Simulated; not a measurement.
**The substitutional impurity Rb_B in BP (F-43m) at charge +1**

One charge state (+1) of a substitutional impurity in BP (F-43m), run in a cell of 54 host atoms with 1 B taken out and 1 Rb put in.

Method: plane-wave PAW DFT, r2SCAN; relaxation and single points of a defect supercell at fixed charge in a uniform background.

**1. The structure**

The cell holds 54 atoms: 26 B, 27 P and 1 Rb. Cell: a = 9.623 Å, b = 9.623 Å, c = 9.623 Å, α = 60.0°, β = 60.0°, γ = 60.0°. It derives from BP (space group F-43m). Nearest the centre at fractional (0.667, 0.333, 0.667): Rb47 at 0.00 Å, P22 at 1.96 Å, P40 at 1.96 Å, P24 at 1.96 Å, P28 at 1.96 Å, B41 at 3.21 Å, B35 at 3.21 Å, B29 at 3.21 Å. The cell carries charge +1.

As a file:

```xyz
54
Lattice="0.0000 6.8046 6.8046 6.8046 0.0000 6.8046 6.8046 6.8046 0.0000" Properties=species:S:1:pos:R:3 pbc="T T T"
B     0.0000    0.0000    0.0000
P     3.4023    3.4023    3.4023
B     2.2682    2.2682    0.0000
P     5.6705    5.6705    3.4023
B     4.5364    4.5364    0.0000
P     7.9386    7.9386    3.4023
B     2.2682    0.0000    2.2682
P     5.6705    3.4023    5.6705
B     4.5364    2.2682    2.2682
P     7.9386    5.6705    5.6705
B     6.8046    4.5364    2.2682
P    10.2068    7.9386    5.6705
B     4.5364    0.0000    4.5364
P     7.9386    3.4023    7.9386
B     6.8046    2.2682    4.5364
P    10.2068    5.6705    7.9386
B     9.0727    4.5364    4.5364
P    12.4750    7.9386    7.9386
B     0.0000    2.2682    2.2682
P     3.4023    5.6705    5.6705
B     2.2682    4.5364    2.2682
P     5.6705    7.9386    5.6705
B     4.5364    6.8046    2.2682
P     7.9386   10.2068    5.6705
B     2.2682    2.2682    4.5364
P     5.6705    5.6705    7.9386
B     4.5364    4.5364    4.5364
P     7.9386    7.9386    7.9386
B     6.8046    6.8046    4.5364
P    10.2068   10.2068    7.9386
B     4.5364    2.2682    6.8046
P     7.9386    5.6705   10.2068
B     6.8046    4.5364    6.8046
P    10.2068    7.9386   10.2068
B     9.0727    6.8046    6.8046
P    12.4750   10.2068   10.2068
B     0.0000    4.5364    4.5364
P     3.4023    7.9386    7.9386
B     2.2682    6.8046    4.5364
P     5.6705   10.2068    7.9386
B     4.5364    9.0727    4.5364
P     7.9386   12.4750    7.9386
B     2.2682    4.5364    6.8046
P     5.6705    7.9386   10.2068
B     4.5364    6.8046    6.8046
P     7.9386   10.2068   10.2068
Rb    6.8046    9.0727    6.8046
P    10.2068   12.4750   10.2068
B     4.5364    4.5364    9.0727
P     7.9386    7.9386   12.4750
B     6.8046    6.8046    9.0727
P    10.2068   10.2068   12.4750
B     9.0727    9.0727    9.0727
P    12.4750   12.4750   12.4750
```

Screening for the image-charge correction: ε∞ = 9.31, ε0 = 9.42, computed on the host (DFPT, PBEsol, on the r2SCAN cell), and a cell off the functional's own equilibrium shifts the ionic part.

The cell's shortest repeat is 9.6 Å.

The total moment is held at 3 μB.

**2. Relaxation, r2SCAN**

Random displacements of about 0.05 Å break the site symmetry at the start, so that the relaxation can reach a distorted minimum if there is one. Forces are taken on a 2×2×2 shifted mesh. The cell holds 1 electron fewer than the neutral one, with a uniform background that keeps it neutral on the whole. The moment is locked at 3 μB to get this spin state; other moments, where tried, are runs of their own.

The input, qp1_M3.relax/input.yaml:

```yaml
crystal:
  lattice:
    - [0.0, 2.26818541, 2.26818541]
    - [2.26818541, 0.0, 2.26818541]
    - [2.26818541, 2.26818541, 0.0]
  atoms:
    - { symbol: B, position: [0.0, 0.0, 0.0] }
    - { symbol: P, position: [0.75, 0.75, 0.75] }
  supercell: [3, 3, 3]
  defects: [{ substitution: { at: 46, symbol: Rb } }]
total_charge: 1
basis:
  ecutwfc: 500
  xc_grid: 2
hamiltonian:
  xc: r2scan
  pseudopotentials: { kind: paw, paw: { folder: soft_1 } }
kpoints:
  mp_grid: { grid: [2, 2, 2], shift: [0.5, 0.5, 0.5] }
magnetization:
  spin_polarized: true
  initial_magnetization: 3
  spin_locking: { lock_magnetization: hard }
scf:
  occupations: { method: fixed }
  max_iter: 60
output:
  forces: true
  charged_corrections: { epsilon: 9.31, static_epsilon: 9.42 }
relax:
  f_tol: 0.02
  max_steps: 80
  random_displacement: { amplitude: 0.05, seed: 2132 }
checkpoint:
  write: "../qp1_M3.relax.run"
  compress: false
  write_wavefunctions: true
  write_every: 100000
```

Run with:

```console
$ dft run input.yaml --threads 4 --pin off --max-ram 7536MiB --backend cpu --events-out ev --progress --plain --runs-dir out
```

Numbers of over 12 decimals in the logs are rounded to 6 here.

The program printed:

```text
[... repeated set-up lines and file paths are left out, and long positions are rounded to six places ...]
Warning: This run holds its total moment fixed (magnetization.spin_locking.lock_magnetization: hard) and mixes its density by anderson or broyden (scf.mixing.algorithm, typed or taken by auto). [...]
Engine: dft, aarch64-unknown-linux-gnu
Pseudopotentials: kind: paw
Pseudopotential: B, paw, valence charge 3, recommended cutoff 500 eV (meta_gga), soft_1/B.paw
Pseudopotential: P, paw, valence charge 5, recommended cutoff 500 eV (meta_gga), soft_1/P.paw
Pseudopotential: Rb, paw, valence charge 9, recommended cutoff 500 eV (meta_gga), soft_1/Rb.paw
Functional definition: r2SCAN
  parameter k0 = 0.174
  parameter k1 = 0.065
  parameter a1 = 4.9479
  exchange = r2scan_x(k0 = k0, k1 = k1, a1 = a1)
  correlation = r2scan_c
Crystal: 54 atoms, lattice volume = 630.129 Å³
Basis set: ecut = 500 eV, 16049 PW (Γ), exchange–correlation on 144×144×144 points (8 copies of the dense FFT grid, shifted against one another)
Bands: 166, of which v1, the nominal top of the filled ones, is band 111 counted from 1 (110 counted from 0)
Symmetry: 1 space group operations
k-points: 4 of 8 (time reversal used)
Non-local potential: B, projectors of the file, l = 0: 2, l = 1: 2, l = 2: 1
Non-local potential: P, projectors of the file, l = 0: 2, l = 1: 2, l = 2: 1
Non-local potential: Rb, projectors of the file, l = 0: 3, l = 1: 2, l = 2: 2
PAW form: soft (Blöchl's): semilocal exchange-correlation on the pseudo side does not see the compensation charge
PAW frozen core: B, regenerated for the run's functional (the file was generated under x = pbe(κ = 0.804, μ = 0.219515), c = pbe(β = 0.066725))
PAW frozen core: P, regenerated for the run's functional (the file was generated under x = pbe(κ = 0.804, μ = 0.219515), c = pbe(β = 0.066725))
PAW frozen core: Rb, regenerated for the run's functional (the file was generated under x = pbe(κ = 0.804, μ = 0.219515), c = pbe(β = 0.066725))
PAW one-centre angular grid: B, 302 points (default); XC on 223 of its mesh's 2233 points in the sphere
PAW one-centre angular grid: P, 302 points (default); XC on 160 Gauss nodes
PAW one-centre angular grid: Rb, 302 points (default); XC on 160 Gauss nodes
Initial density: superposition of atomic densities (chi_scale 0.1, normalization cell, long waves kept (reshape's long-wave potential 0.07 eV rms))
Starting moments: Σ|m| = 3 μB on 54 of 54 sites
Initial wavefunctions: pseudopotential atomic-orbital guess
Functional: x = r2scan, c = r2scan; τ floored in thin density (d = 2e-4 eV/Å³)
SCF iter   1: F=—  HF=-27865.758334 eV  |F-HF|=—  |Δ(HF+E_count)|=         —  Δρ=4.30e-2 (↑4.30e-2 ↓4.05e-2)  dr2=6.19e1  dr2_τ=1.38e0  dr2_m=9.63e-2  M=3.000 μB ∫|m|=3.000 μB  β_m=1.20  ethr=3.10e-3  ⟨swp⟩=6.0  Hψ=5419  notcnv=0  defer=416
preconditioner: auto → Resta (q_TF=auto, 2.291 Å⁻¹)  ε∞=4.5  [insulator: Δε(μ)=0.049 eV  Ē_g=11.702 eV  n_scr=136 (ndim 8)  ℏωp=21.9 eV  f_vac=0.000  ε∞_Penn≈4.5]
spin=Collinear: Resta preconditioning applied to the charge; magnetization (m = ρ↑ − ρ↓) channel mixes plain (no charge-response kernel on spin).
SCF iter   2: F=—  HF=-27858.187679 eV  |F-HF|=—  |Δ(HF+E_count)|=    7.57e0  Δρ=2.93e-2 (↑2.89e-2 ↓2.93e-2)  dr2=2.30e1  dr2_τ=6.25e-2  dr2_m=4.40e-2  M=3.000 μB ∫|m|=3.101 μB  β_m=1.20  ethr=3.10e-3  ⟨swp⟩=3.5  Hψ=2234  notcnv=0  defer=424  κ⁻¹=1.0e0(r=1)
SCF iter   3: F=—  HF=-27855.227881 eV  |F-HF|=—  |Δ(HF+E_count)|=    2.96e0  Δρ=1.43e-2 (↑1.43e-2 ↓1.41e-2)  dr2=4.75e0  dr2_τ=1.83e-2  dr2_m=1.93e-2  M=3.000 μB ∫|m|=3.199 μB  β_m=1.20  ethr=3.10e-3  ⟨swp⟩=3.5  Hψ=1815  notcnv=0  defer=426  κ⁻¹=8.5e-2(r=2)
SCF iter   4: F=—  HF=-27854.885001 eV  |F-HF|=—  |Δ(HF+E_count)|=   3.43e-1  Δρ=5.27e-3 (↑5.18e-3 ↓5.27e-3)  dr2=7.26e-1  dr2_τ=2.47e-3  dr2_m=2.83e-3  M=3.000 μB ∫|m|=3.139 μB  β_m=1.20  ethr=2.15e-3  ⟨swp⟩=3.0  Hψ=2249  notcnv=0  defer=422  κ⁻¹=1.3e-2(r=3)
SCF iter   5: F=—  HF=-27854.867459 eV  |F-HF|=—  |Δ(HF+E_count)|=   1.75e-2  Δρ=2.41e-3 (↑2.39e-3 ↓2.41e-3)  dr2=1.57e-1  dr2_τ=5.45e-4  dr2_m=6.12e-4  M=3.000 μB ∫|m|=3.092 μB  β_m=1.20  ethr=3.29e-4  ⟨swp⟩=3.6  Hψ=1673  notcnv=0  defer=428  κ⁻¹=3.4e-3(r=4)
SCF iter   6: F=—  HF=-27854.874620 eV  |F-HF|=—  |Δ(HF+E_count)|=   7.16e-3  Δρ=8.36e-4 (↑8.36e-4 ↓7.64e-4)  dr2=1.50e-2  dr2_τ=2.06e-4  dr2_m=1.18e-4  M=3.000 μB ∫|m|=3.095 μB  β_m=1.20  ethr=7.10e-5  ⟨swp⟩=3.0  Hψ=1810  notcnv=0  defer=428  κ⁻¹=4.0e-4(r=5)
SCF iter   7: F=—  HF=-27854.877280 eV  |F-HF|=—  |Δ(HF+E_count)|=   2.66e-3  Δρ=4.78e-4 (↑4.75e-4 ↓4.78e-4)  dr2=2.94e-3  dr2_τ=8.34e-5  dr2_m=5.05e-5  M=3.000 μB ∫|m|=3.100 μB  β_m=1.20  ethr=6.81e-6  ⟨swp⟩=3.5  Hψ=1847  notcnv=0  defer=428  κ⁻¹=7.3e-5(r=6)
SCF iter   8: F=—  HF=-27854.878571 eV  |F-HF|=—  |Δ(HF+E_count)|=   1.29e-3  Δρ=2.44e-4 (↑2.37e-4 ↓2.44e-4)  dr2=7.49e-4  dr2_τ=1.95e-5  dr2_m=1.97e-6  M=3.000 μB ∫|m|=3.097 μB  β_m=1.20  ethr=1.33e-6  ⟨swp⟩=2.5  Hψ=2206  notcnv=0  defer=428  κ⁻¹=1.0e-5(r=7)
SCF iter   9: F=—  HF=-27854.879003 eV  |F-HF|=—  |Δ(HF+E_count)|=   4.32e-4  Δρ=7.38e-5 (↑7.38e-5 ↓7.35e-5)  dr2=6.69e-5  dr2_τ=9.71e-7  dr2_m=3.40e-6  M=3.000 μB ∫|m|=3.096 μB  β_m=1.20  ethr=3.39e-7  ⟨swp⟩=3.0  Hψ=1825  notcnv=0  defer=428  κ⁻¹=2.5e-6(r=8)
SCF iter  10: F=—  HF=-27854.879063 eV  |F-HF|=—  |Δ(HF+E_count)|=   6.05e-5  Δρ=1.83e-5 (↑1.83e-5 ↓1.80e-5)  dr2=7.54e-6  dr2_τ=1.29e-7  dr2_m=1.23e-7  M=3.000 μB ∫|m|=3.097 μB  β_m=1.20  ethr=4.52e-9  ⟨swp⟩=3.1  Hψ=4836  notcnv=0  κ⁻¹=5.9e-7(r=8)
SCF iter  11: F=-27854.879061 eV  HF=-27854.879062 eV  |F-HF|=1.36e-6  |Δ(HF+E_count)|=   1.06e-6  Δρ=9.02e-6 (↑8.17e-6 ↓9.02e-6)  dr2=1.40e-6  dr2_τ=6.48e-8  dr2_m=4.48e-8  M=3.000 μB ∫|m|=3.097 μB  ethr=3.41e-9  ⟨swp⟩=4.1  Hψ=3334  notcnv=0
SCF 1 converged in 11 iterations: F = -27854.879061 eV  dr2 = 1.40e-6
  greatest PAW one-centre occupation: 0.983 electrons in one spin orbital (limit 2), on the Rb atom at site 46 (counted from 0), in its partial waves of l = 0
relax step   1: F+E_penalty+E_count = -27854.87906064 eV  Δ(F+E_penalty+E_count) = +0.000e0 eV  max|allowed force component| = 8.991e0 eV/Å  Δτ_max = 0.0000 Å  (11 SCF iters, dr2 threshold 1.00e-5 eV, accepted)
[... the SCF cycles and remarks between the steps are left out from here to the last step ...]
relax step   2: F+E_penalty+E_count = -27864.17616775 eV  Δ(F+E_penalty+E_count) = -9.297e0 eV  max|allowed force component| = 5.422e0 eV/Å  Δτ_max = 0.1949 Å  (8 SCF iters, dr2 threshold 1.00e-4 eV, accepted)
[...]
SCF iter   4: F=—  HF=-27871.631389 eV  |F-HF|=—  |Δ(HF+E_count)|=   1.58e-5  Δρ=7.85e-5 (↑7.22e-5 ↓7.85e-5)  dr2=1.06e-4  dr2_τ=3.46e-7  dr2_m=6.44e-7  M=3.000 μB ∫|m|=3.167 μB  β_m=1.20  ethr=2.01e-7  ⟨swp⟩=2.0  Hψ=1818  notcnv=0  defer=428  κ⁻¹=3.9e-3(r=3)
SCF iter   5: F=—  HF=-27871.631402 eV  |F-HF|=—  |Δ(HF+E_count)|=   1.36e-5  Δρ=2.17e-5 (↑2.17e-5 ↓1.83e-5)  dr2=6.97e-6  dr2_τ=1.03e-7  dr2_m=3.78e-7  M=3.000 μB ∫|m|=3.167 μB  β_m=1.20  ethr=4.77e-8  ⟨swp⟩=2.8  Hψ=1825  notcnv=0  defer=427  κ⁻¹=7.3e-4(r=4)
SCF iter   6: F=—  HF=-27871.631181 eV  |F-HF|=—  |Δ(HF+E_count)|=   2.21e-4  Δρ=1.11e-5 (↑1.11e-5 ↓1.04e-5)  dr2=2.31e-6  dr2_τ=2.02e-8  dr2_m=6.79e-8  M=3.000 μB ∫|m|=3.167 μB  β_m=1.20  ethr=3.16e-9  ⟨swp⟩=3.2  Hψ=1931  notcnv=0  defer=427  κ⁻¹=1.8e-4(r=5)
SCF iter   7: F=—  HF=-27871.631182 eV  |F-HF|=—  |Δ(HF+E_count)|=   7.58e-7  Δρ=5.06e-6 (↑4.58e-6 ↓5.06e-6)  dr2=4.24e-7  dr2_τ=4.89e-9  dr2_m=1.65e-8  M=3.000 μB ∫|m|=3.167 μB  β_m=1.20  ethr=1.04e-9  ⟨swp⟩=3.0  Hψ=1839  notcnv=0  defer=427  κ⁻¹=3.7e-5(r=6)
SCF iter   8: F=—  HF=-27871.631182 eV  |F-HF|=—  |Δ(HF+E_count)|=   2.76e-7  Δρ=2.45e-6 (↑2.45e-6 ↓2.34e-6)  dr2=7.14e-8  dr2_τ=1.14e-9  dr2_m=5.79e-9  M=3.000 μB ∫|m|=3.167 μB  β_m=1.20  ethr=4.52e-11  ⟨swp⟩=5.2  Hψ=3928  notcnv=0  κ⁻¹=9.0e-6(r=7)
SCF iter   9: F=-27871.631182 eV  HF=-27871.631182 eV  |F-HF|=7.10e-9  |Δ(HF+E_count)|=   5.65e-8  Δρ=1.16e-6 (↑1.12e-6 ↓1.16e-6)  dr2=2.07e-8  dr2_τ=2.00e-10  dr2_m=2.07e-10  M=3.000 μB ∫|m|=3.167 μB  ethr=3.23e-11  ⟨swp⟩=5.0  Hψ=3830  notcnv=0
SCF 7 converged in 9 iterations: F = -27871.631182 eV  dr2 = 2.07e-8
relax step   7: F+E_penalty+E_count = -27871.63118203 eV  Δ(F+E_penalty+E_count) = -1.276e-3 eV  max|allowed force component| = 1.513e-2 eV/Å  Δτ_max = 0.0333 Å  (9 SCF iters, accepted)
NSCF: frozen V_eff on 4 k-points
the band table was solved once a step of the walk had ended and its energy, with any forces and stress, was formed, with the checks that follow a solve (8014 applications of the Hamiltonian). They found nothing against the state; [...]
iter 1 solved again at ethr=9.38e-12 eV; its pass at ethr=3.10e-3 eV (dr2=2.07e-8 eV) is discarded
SCF iter   1: F=—  HF=-27871.631182 eV  |F-HF|=—  |Δ(HF+E_count)|=         —  Δρ=1.16e-6 (↑1.12e-6 ↓1.16e-6)  dr2=2.07e-8  dr2_τ=2.00e-10  dr2_m=2.07e-10  M=3.000 μB ∫|m|=3.167 μB  β_m=1.20  ethr=9.38e-12  ⟨swp⟩=1.0  Hψ=3688  notcnv=0
SCF iter   2: F=-27871.631182 eV  HF=-27871.631182 eV  |F-HF|=4.86e-9  |Δ(HF+E_count)|=   5.40e-9  Δρ=8.51e-7 (↑8.43e-7 ↓8.51e-7)  dr2=1.13e-8  dr2_τ=1.03e-10  dr2_m=1.89e-11  M=3.000 μB ∫|m|=3.167 μB  ethr=9.38e-12  ⟨swp⟩=3.8  Hψ=2367  notcnv=0
SCF 8 converged in 2 iterations: F = -27871.631182 eV  dr2 = 1.13e-8
NSCF: frozen V_eff on 4 k-points
the band table was solved once a step of the walk had ended and its energy, with any forces and stress, was formed, with the checks that follow a solve (4919 applications of the Hamiltonian). They found nothing against the state; [...]
SCF converged after 2 iterations
Stability not checked: this state was not tested for a lower state beside it, because the mixer in use, unlike msr1, does not test its closes by its own steps (another_mixer; see scf.mixing.algorithm and scf.lower_state_search)
Magnetization: 3.0000 μB (112.0000 up, 109.0000 down)
Absolute magnetization: 3.1716 μB (∫|ρ↑−ρ↓|, with the PAW one-centre terms)
Spin contamination: 0.0204 ħ² per cell (⟨S²⟩ above its minimum at these occupations)
Per-site moments (μB) at R_I (Å): [(0.0016187, 0.807440), (0.022029, 0.805723), (0.00205646, 0.807536), [... 51 left out ...]
Free energy (F): -27871.631182 eV
Harris-Foulkes:  -27871.631182 eV  (|F-HF|=4.86e-9)
Internal energy: -27871.631182 eV  (E = F + TS)
E sigma→0 (E₀):  -27871.631182 eV
Fermi energy:    10.187830 (↑ 10.187830, ↓ 9.365020) eV
--- Per-component energies (eV) ---
  E_band       = 528.433421
  E_kinetic    = 3413.190829
  E_local      = -1985.892523  (includes V_loc(G=0)·N_el)
  E_nonlocal   = 1230.927521
  E_hartree    = 546.814876
  E_xc         = -2828.676852
  E_vxc        = -3046.408345  (∫ρ·V_xc dr)
  E_paw        = -19992.604200  (= ΣΔE_a)
  E_vpaw       = -316.235059  (= ΣTr[D̂ρ^β])
  E_aug_tail   = -0.000002  (compensation charges beyond the density's cutoff)
  E_vtau       = 139.221234  (kinetic-family band-sum trace: ∫τ·v_τ [+ j·A + Jᵃ·Aᵃ] dr)
  E_ewald      = -8252.311665
  E_core_change = -3.079166  (= ΣΔE_core)
  E_smearing   = -0.000000  (= −TS)
  E_closure    = 0.000000  (closes the sum)
  E_deformation_potential = 16.797266  (in the stress; not in F)
  Σ components = -27871.631182   (vs F -27871.631182, Δ=0.00e0)
--- Forces (eV/Å), atoms counted from 1 ---
  atom   1  B      0.00288448     0.00088247    -0.00005882
  atom   2  P     -0.00439005     0.00074366    -0.00270508
  [... 19 atoms left out ...]
  atom  22  P     -0.01020258    -0.01083528    -0.00856201
  [... 1 atom left out ...]
  atom  24  P     -0.00235448    -0.00349863     0.00102694
  atom  25  B     -0.00156299     0.00076556     0.00047425
  [... 2 atoms left out ...]
  atom  28  P     -0.00121489    -0.00169982    -0.00179484
  atom  29  B     -0.01278458     0.00645945     0.00683667
  [... 5 atoms left out ...]
  atom  35  B     -0.00057285     0.00162953     0.00539310
  [... 4 atoms left out ...]
  atom  40  P      0.00512740    -0.00729668    -0.00345664
  atom  41  B      0.00443993    -0.01175675     0.00414071
  [... 3 atoms left out ...]
  atom  45  B      0.00490009     0.00693730    -0.01331368
  [... 1 atom left out ...]
  atom  47  Rb     0.00909435     0.01511363     0.00532035
  [... 7 atoms left out ...]
  max |Σ_I F_I| component: 7.55e-4 eV/Å
--- Charged-cell corrections in eV (Makov–Payne, q = +1.000 e, ε = 9.420) ---
  F (periodic)     = -27871.631182  (uncorrected; the corrections below are reported, never added to it)
  E_corr1          = +0.257494  (monopole, q²α_M/2εL)
  F Makov-Payne    = -27871.373688  (F + E_corr1; no measured alignment; for a localised charge, not one spread in a band: unchecked)
  no potential alignment in this run, which stands beside a crystal: run the host's input off dft write-host-input, and read the two finished runs by dft place-levels (neither reads a slab, a wire or a sheet, whose cell leaves a vacuum)
--- Band table (eV; the first three rows and the last of 8) ---
  k-point 0 ↑: bands = ["-18.2157", "-6.8444", "-5.8892", "-5.4856", [... 158 left out ...] "16.3483", "16.6369", "16.6392", "16.7982"]
  k-point 1 ↑: bands = ["-18.2157", "-6.6073", "-6.1423", "-5.8130", [... 158 left out ...] "15.9067", "16.0326", "16.0937", "16.1347"]
  [... further k-points left out ...]
--- Relaxed structure (7 steps of the walk, 7 accepted, 0 SCFs on fresh bases) ---
  F+E_penalty+E_count = -27871.63118203 eV   max|allowed force component| = 1.513e-2 eV/Å
  atoms:
    - { symbol: B, position: [-0.000411, -0.000113, 0.000364] }
    - { symbol: P, position: [0.248680, 0.250866, 0.249386] }
    [... 19 atoms left out ...]
    - { symbol: P, position: [0.553952, 0.221669, 0.554893] }
    [... 1 atom left out ...]
    - { symbol: P, position: [0.553577, 0.221293, 1.003242] }
    - { symbol: B, position: [0.327002, 0.335951, 0.000837] }
    [... 2 atoms left out ...]
    - { symbol: P, position: [0.553240, 0.670961, 0.554219] }
    - { symbol: B, position: [0.327153, 0.335872, 0.668995] }
    [... 5 atoms left out ...]
    - { symbol: B, position: [0.326910, 0.667785, 0.669073] }
    [... 4 atoms left out ...]
    - { symbol: P, position: [1.003278, 0.220929, 0.554214] }
    - { symbol: B, position: [0.668167, -0.005106, 0.668999] }
    [... 3 atoms left out ...]
    - { symbol: B, position: [0.668119, 0.335844, 0.328029] }
    [... 1 atom left out ...]
    - { symbol: Rb, position: [0.666752, 0.334530, 0.666490] }
    [... 7 atoms left out ...]
```

Elapsed: 7.4 min, on 4 threads of Arm Neoverse V1, shared host; peak memory 3.6 GiB.

Step by step:

| step | energy less that of the first step (eV) | largest force component (eV/Å) |
| --- | --- | --- |
| 1 | 0.0000 | 8.9909 |
| 2 | -9.2971 | 5.4216 |
| 3 | -14.5249 | 2.4491 |
| 4 | -16.4812 | 0.7822 |
| 5 | -16.7330 | 0.2026 |
| 6 | -16.7508 | 0.0472 |
| 7 | -16.7521 | 0.0151 |

The atoms that moved most (Å, from the sites as typed, ahead of the random displacement, the mean shift of all atoms taken out):

| atom | dx | dy | dz | length |
| --- | --- | --- | --- | --- |
| P40 | -0.398 | 0.396 | 0.395 | 0.687 |
| P28 | 0.396 | -0.398 | 0.395 | 0.686 |
| P24 | 0.392 | 0.392 | -0.394 | 0.680 |
| P22 | -0.388 | -0.388 | -0.389 | 0.673 |
| B35 | 0.022 | -0.022 | -0.033 | 0.045 |
| B5 | -0.022 | 0.022 | -0.033 | 0.045 |
| B25 | 0.022 | -0.032 | -0.022 | 0.045 |
| B37 | -0.032 | 0.021 | -0.022 | 0.044 |

The largest force component ends at 0.0151 eV/Å, within the tolerance of 0.02 eV/Å. The energy fell by 16.75 eV, counted from the randomly displaced start.

Neighbours of Rb47 at the end:

| atom | distance (Å) |
| --- | --- |
| P28 | 2.643 |
| P40 | 2.644 |
| P24 | 2.646 |
| P22 | 2.650 |
| B53 | 3.227 |
| B11 | 3.227 |
| B43 | 3.232 |
| B51 | 3.234 |
| B9 | 3.234 |
| B35 | 3.239 |
| B5 | 3.239 |
| B25 | 3.244 |
| B37 | 3.244 |
| B45 | 3.244 |
| B29 | 3.250 |
| B41 | 3.250 |

(Part 1 of 2 ends here.)

[Logs are printed without paths, hosts, clocks, repeated set-up lines and the standing remarks that a program may print on its own settings, such as how far it seeks lower states.]

[Hosts, paths, dates, database ids (printed as entryN), source tags and the programs' standing remarks are cut or masked in the printed files.]

[A defect's name tells the site on which it was built; relaxed atoms can leave that site.]

[For some hosts the program warned that the k-mesh of the response run may be too coarse for force constants and the static dielectric constant; such warnings are not shown here.]
